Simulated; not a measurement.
# B_C (0) in a 108-atom cell of SiC (P6_3mc), part 2 of 2

One charge state (0) of a substitutional impurity in SiC (P6_3mc), run in a cell of 108 host atoms with 1 C taken out and 1 B put in.

Plane-wave PAW DFT, r2SCAN; relaxation and single points of a defect supercell.

So far: The structure; Relaxation, r2SCAN.

**3. Levels and charges at this geometry**

Level of this step: plane-wave PAW DFT, r2SCAN; single point of a neutral defect supercell on the structure relaxed with r2SCAN; PAW set soft_1.

The relaxed structure is kept and the sampling changed to a 2×2×2 shifted mesh. This run also reports how far each state near the gap is spread, and the spin density at the nuclei.

The sampling is now a 2×2×2 shifted mesh.

The input, q0_M1.point/input.yaml:

```yaml
crystal:
  checkpoint: "../q0_M1.relax.run"
  host: checkpoint
basis:
  ecutwfc: 500
  xc_grid: 2
hamiltonian:
  xc: r2scan
  pseudopotentials: { kind: paw, paw: { folder: soft_1 } }
kpoints:
  mp_grid: { grid: [2, 2, 2], shift: [0.5, 0.5, 0.5] }
magnetization:
  spin_polarized: true
  initial_magnetization: 1
  spin_locking: { lock_magnetization: hard }
scf:
  occupations: { method: fermi_dirac, width: 0.01 }
  max_iter: 80
output:
  forces: true
  eigenvalues: true
  charged_corrections:
    epsilon: [7.09, 7.09, 7.35]
    static_epsilon: [10.43, 10.43, 10.95]
    defect_position: [0.555556, 0.444444, 0.541528]
  eigenstates: { localisation: true }
  populations: true
  efg: {}
checkpoint:
  read: "../q0_M1.relax.run"
  write: "../q0_M1.point.run"
  compress: false
  write_wavefunctions: false
  write_every: 100000
```

Launch:

```
> dft run input.yaml --threads 4 --pin off --max-ram 15073MiB --backend cpu --events-out ev --progress --plain --runs-dir out
```

Numbers of over 12 decimals in the logs are rounded to 6 here.

Output:

```text
[...]
crystal.checkpoint: the structure is that of <dir>, a `relax` run, at its step 6: its result, under r2scan at a charge of 0 e; 108 atoms read, 0 with a starting moment; crystal.structure_sha256 for this input is
[...]
Crystal: 108 atoms, lattice volume = 1116.095 Å³
Basis set: ecut = 500 eV, 28399 PW (Γ), exchange–correlation on 144×144×240 points (8 copies of the dense FFT grid, shifted against one another)
Bands: 324, of which v1, the nominal top of the filled ones, is band 216 counted from 1 (215 counted from 0)
Symmetry: 1 space group operations
[...]
k-points: 4 of 8 (time reversal used)
[...]
Stability of the state it starts from, as read at its close in the collinear treatment: not read, because the mixer in use, unlike msr1, does not test its closes by its own steps (another_mixer); its run was given moments
Starting moments: Σ|m| = 1 μB on 108 of 108 sites; this step starts from the density that it was given
[...]
SCF iter  19: F=-48034.176600 eV  HF=-48034.176600 eV  |F-HF|=6.62e-10  |Δ(HF+E_count)|=   7.56e-9  Δρ=4.99e-7 (↑4.24e-7 ↓4.99e-7)  dr2=5.24e-9  dr2_τ=3.99e-11  dr2_m=3.82e-10  M=1.000 μB ∫|m|=1.130 μB  ethr=6.41e-12  ⟨swp⟩=4.4  Hψ=7002  notcnv=0
SCF 1 converged in 19 iterations: F = -48034.176600 eV  dr2 = 5.24e-9
[...]
at 1 of the mixer's solves, the last at iteration 4, it left a direction of its history that read negative out of its fit and stepped the other way along it
this state was not tested for a lower state beside it, because the mixer in use, unlike msr1, does not test its closes by its own steps (another_mixer; see scf.mixing.algorithm and scf.lower_state_search)
SCF converged after 19 iterations
Magnetization: 1.0000 μB (216.0000 up, 215.0000 down)
Absolute magnetization: 1.1333 μB (∫|ρ↑−ρ↓|, with the PAW one-centre terms)
[...]
Per-site moments (μB) at R_I (Å): [(-3.4010687760908745e-5, 0.776473), (0.000270585, 0.772286), (-0.000214614, 0.776706), [... 105 left out ...]
Free energy (F): -48034.176600 eV
[...]
Internal energy: -48034.175911 eV  (E = F + TS)
E sigma→0 (E₀):  -48034.176256 eV
Entropy (-TS):   -0.000689 eV (-0.006 meV/atom)
Fermi energy:    9.665198 (↑ 10.774669, ↓ 9.665198) eV
[...]
--- Forces (eV/Å), atoms counted from 1 ---
  atom   1  Si     0.04417600    -0.01725971     0.03734669
  atom   2  Si     0.01100886    -0.02841958     0.00310945
  [... 20 atoms left out ...]
  atom  23  C      0.10235757    -0.04304381    -0.03532213
  [... 23 atoms left out ...]
  atom  47  C      0.18036685    -0.08737982    -0.09842676
  [... 3 atoms left out ...]
  atom  51  Si    -0.01765193     0.07043145    -0.03989113
  [... 1 atom left out ...]
  atom  53  Si    -0.21770173     0.07933491    -0.24209341
  [... 5 atoms left out ...]
  atom  59  B      0.64936126     0.03636147    -0.08644551
  [... 11 atoms left out ...]
  atom  71  C      0.06841072     0.21359949    -0.13299191
  [... 17 atoms left out ...]
  atom  89  Si    -0.49113708    -0.19740968     0.29377091
  [... 2 atoms left out ...]
  atom  92  C      0.08522567    -0.05646506    -0.16093304
  [... 2 atoms left out ...]
  atom  95  C      0.12589668     0.06702860    -0.00395982
  [... 5 atoms left out ...]
  atom 101  Si    -0.65514525    -0.07664606     0.18014511
  [... 7 atoms left out ...]
  max |Σ_I F_I| component: 5.93e-2 eV/Å
--- PAW observables at the nuclei: V_zz in 10²¹ V/m², potentials from the cell's mean, atoms counted from 1 ---
  [... 44 lines on atoms farther from the defect left out ...]
  atom  23  C  V_zz =    +0.428099   η = 0.3684   by run symmetry: allowed
            electrostatic potential = -418.366279 V   contact ρ = 865.697787 e/Å³   contact ρ_s (e/Å³): all electrons +0.120509, valence +0.178141
  [... 46 lines on atoms farther from the defect left out ...]
  atom  47  C  V_zz =    +0.297325   η = 0.5699   by run symmetry: allowed
[...]
atom  51  Si V_zz =    -3.492793   η = 0.1114   by run symmetry: allowed
[...]
atom  53  Si V_zz =    -2.198927   η = 0.5236   by run symmetry: allowed
[...]
atom  59  B  V_zz =    +1.408834   η = 0.2498   by run symmetry: allowed
[...]
atom  71  C  V_zz =    +0.265373   η = 0.4385   by run symmetry: allowed
[...]
atom  89  Si V_zz =    +0.538400   η = 0.9050   by run symmetry: allowed
[...]
atom  92  C  V_zz =    +0.229805   η = 0.7086   by run symmetry: allowed
[...]
atom  95  C  V_zz =    +0.377352   η = 0.3408   by run symmetry: allowed
[...]
atom 101  Si V_zz =    -3.323742   η = 0.2712   by run symmetry: allowed
[...]
--- Band table (eV; the first three rows and the last of 8) ---
[...]
[... further k-points left out ...]
--- Löwdin populations: 108 sites ---
  site symbol       q [e]    m [muB]
     0     Si      2.9322    -0.0002
     1     Si      2.9306    -0.0010
  [... 20 atoms left out ...]
    22      C      4.9435     0.0814
  [... 23 atoms left out ...]
    46      C      4.9547     0.0446
  [... 3 atoms left out ...]
    50     Si      3.0433    -0.0147
  [... 1 atom left out ...]
    52     Si      3.0209     0.0248
  [... 5 atoms left out ...]
    58      B      3.9643     0.3280
  [... 11 atoms left out ...]
    70      C      4.9503     0.0496
  [... 17 atoms left out ...]
    88     Si      3.0085     0.0663
  [... 2 atoms left out ...]
    91      C      4.9692     0.0391
  [... 2 atoms left out ...]
    94      C      4.9479     0.0728
  [... 5 atoms left out ...]
   100     Si      3.0400    -0.0078
  [... 7 atoms left out ...]
  spilling = 0.010118 (of n_electrons = 431.000000)
```

Run time: 13 min. Hardware: 4 threads of Intel Xeon Platinum 8259CL at 2.50GHz (Skylake/Cascade Lake), shared host; peak memory 9.3 GiB.

In the SCF lines HF is the Harris–Foulkes energy and dr2 the Hartree energy of the density residual, in eV; the loop may stop once dr2 is under the threshold and the program's other checks hold. Hψ counts applications of the Hamiltonian.

Under r2SCAN at a 2×2×2 shifted mesh the largest force component on this structure is 0.66 eV/Å, so it isn't at rest in these settings.

From eigenstates.tsv, first k-point; energies on the run's zero. The participation number counts the atoms that a state is spread over, of 108; bands count from 0.

| spin | band | energy (eV) | occupation | participation | largest share on | share |
| --- | --- | --- | --- | --- | --- | --- |
| down | 209 | 8.721 | 1.00 | 68.4 | C68 | 0.03 |
| down | 210 | 8.802 | 1.00 | 69.3 | B59 | 0.03 |
| down | 211 | 8.901 | 1.00 | 65.6 | C43 | 0.03 |
| down | 212 | 8.984 | 1.00 | 72.7 | B59 | 0.03 |
| down | 213 | 9.099 | 1.00 | 29.7 | B59 | 0.14 |
| down | 214 | 9.323 | 1.00 | 21.4 | B59 | 0.17 |
| down | 215 | 9.730 | 0.00 | 11.2 | B59 | 0.24 |
| down | 216 | 12.248 | 0.00 | 91.5 | Si88 | 0.02 |
| down | 217 | 12.262 | 0.00 | 97.1 | Si76 | 0.02 |
| down | 218 | 12.543 | 0.00 | 96.3 | Si75 | 0.02 |
| down | 219 | 12.559 | 0.00 | 86.9 | Si75 | 0.02 |
| up | 210 | 8.751 | 1.00 | 62.5 | B59 | 0.06 |
| up | 211 | 8.851 | 1.00 | 66.0 | C43 | 0.04 |
| up | 212 | 8.941 | 1.00 | 73.0 | B59 | 0.03 |
| up | 213 | 9.028 | 1.00 | 61.7 | B59 | 0.07 |
| up | 214 | 9.268 | 1.00 | 22.9 | B59 | 0.16 |
| up | 215 | 9.334 | 1.00 | 21.7 | B59 | 0.16 |
| up | 216 | 12.238 | 0.00 | 93.9 | Si88 | 0.02 |
| up | 217 | 12.255 | 0.00 | 98.1 | Si76 | 0.02 |
| up | 218 | 12.535 | 0.00 | 96.2 | Si75 | 0.02 |
| up | 219 | 12.545 | 0.00 | 89.7 | Si27 | 0.02 |
| up | 220 | 12.814 | 0.00 | 105.1 | Si28 | 0.01 |

Under r2SCAN at the first k-point of a 2×2×2 shifted mesh, the highest filled state is spin up, spread over 22 of 108 atoms, and the lowest empty one, 0.40 eV above it, is spin down, spread over 11 of 108 atoms.

Valence electrons by atom (Löwdin), nearest atoms first, with the excess over far atoms of the same element, which can also hold differences between inequivalent host sites (the log counts sites from 0):

| atom | distance from the centre (Å) | electrons | excess |
| --- | --- | --- | --- |
| B59 | 0.06 | 3.964 | - |
| Si101 | 1.94 | 3.040 | 0.098 |
| Si89 | 1.94 | 3.008 | 0.066 |
| Si53 | 1.94 | 3.021 | 0.079 |
| Si51 | 1.95 | 3.043 | 0.101 |
| C95 | 3.07 | 4.948 | -0.030 |
| C47 | 3.08 | 4.955 | -0.023 |
| C71 | 3.09 | 4.950 | -0.027 |

The largest moments in the atoms' spheres: B59 0.16, C23 0.05, C95 0.05, C71 0.03, C47 0.03, Si89 0.03 μB.

Isotropic hyperfine couplings from the contact spin densities (Fermi contact term with core polarisation, no dipolar part), the largest:

| atom | isotope | distance from the centre (Å) | contact spin density (e/Å³) | A (MHz) |
| --- | --- | --- | --- | --- |
| Si89 | 29Si | 1.94 | 0.223 | -29.4 |
| B59 | 11B | 0.06 | 0.115 | 24.4 |
| Si51 | 29Si | 1.95 | -0.163 | 21.4 |
| C23 | 13C | 3.09 | 0.121 | 20.1 |
| Si101 | 29Si | 1.94 | -0.152 | 20.0 |
| C95 | 13C | 3.07 | 0.107 | 17.9 |
| C71 | 13C | 3.09 | 0.0541 | 9.0 |
| C47 | 13C | 3.08 | 0.0510 | 8.5 |
| C57 | 13C | 3.10 | 0.0482 | 8.0 |
| Si5 | 29Si | 4.74 | -0.0555 | 7.3 |

From the caveats of place-levels on the r2SCAN run of this state at a 2×2×2 shifted mesh, each cut to its opening words:

- charge 0 (1 μB): flagged: stability check not made

**4. Summary of results**

| Item | Value |
| --- | --- |
| charge | 0 |
| total moment | 1.00 μB, locked in the input |
| energy gained in the first finished relaxation of this state as set up | 3.62 eV, from the randomly displaced start |
| largest displacement from the ideal sites | 0.06 Å |
| neighbours of B59 | Si 1.92, Si 1.93, Si 1.93, Si 2.00, C 3.05, C 3.05, C 3.05, C 3.11 Å |
| move of B59 off its site | 0.06 Å |
| highest filled state at the first k-point | spin up, spread over 22 of 108 atoms |
| lowest empty state at the first k-point | 0.40 eV above it, spin down, spread over 11 of 108 atoms |
| largest moment in an atom's sphere | 0.16 μB on B59 |

In words: At charge 0 the cell relaxes by 3.62 eV from its start (a figure that depends in part on that start) in its first finished relaxation; after the last one (r2SCAN) atoms stand up to 0.06 Å from the ideal sites; at the first k-point the highest filled state is spread over 22 of 108 atoms and the lowest empty one lies 0.40 eV above it. place-levels (r2SCAN) holds charge 0 at 1 μB, and puts (+1/0) at -0.09 eV (with band filling) and (0/−1) at 0.34 eV above the valence top, with a gap of 2.37 eV. The energy fell by 3.623 eV from the randomly displaced start; against the sites as typed, Si101 ends farthest off, by 0.06 Å, once the mean shift is taken out. What this leaves open: r2SCAN makes the gap too small and tends to spread out bound carriers; force components of up to 0.66 eV/Å remain in a run at the final settings.

[Logs are printed without paths, hosts, clocks, repeated set-up lines and the standing remarks that a program may print on its own settings, such as how far it seeks lower states.]

[Hosts, paths, dates, database ids (printed as entryN), source tags and the programs' standing remarks are cut or masked in the printed files.]

[A defect's name tells the site on which it was built; relaxed atoms can leave that site.]

[For some hosts the program warned that the k-mesh of the response run may be too coarse for force constants and the static dielectric constant; such warnings are not shown here.]
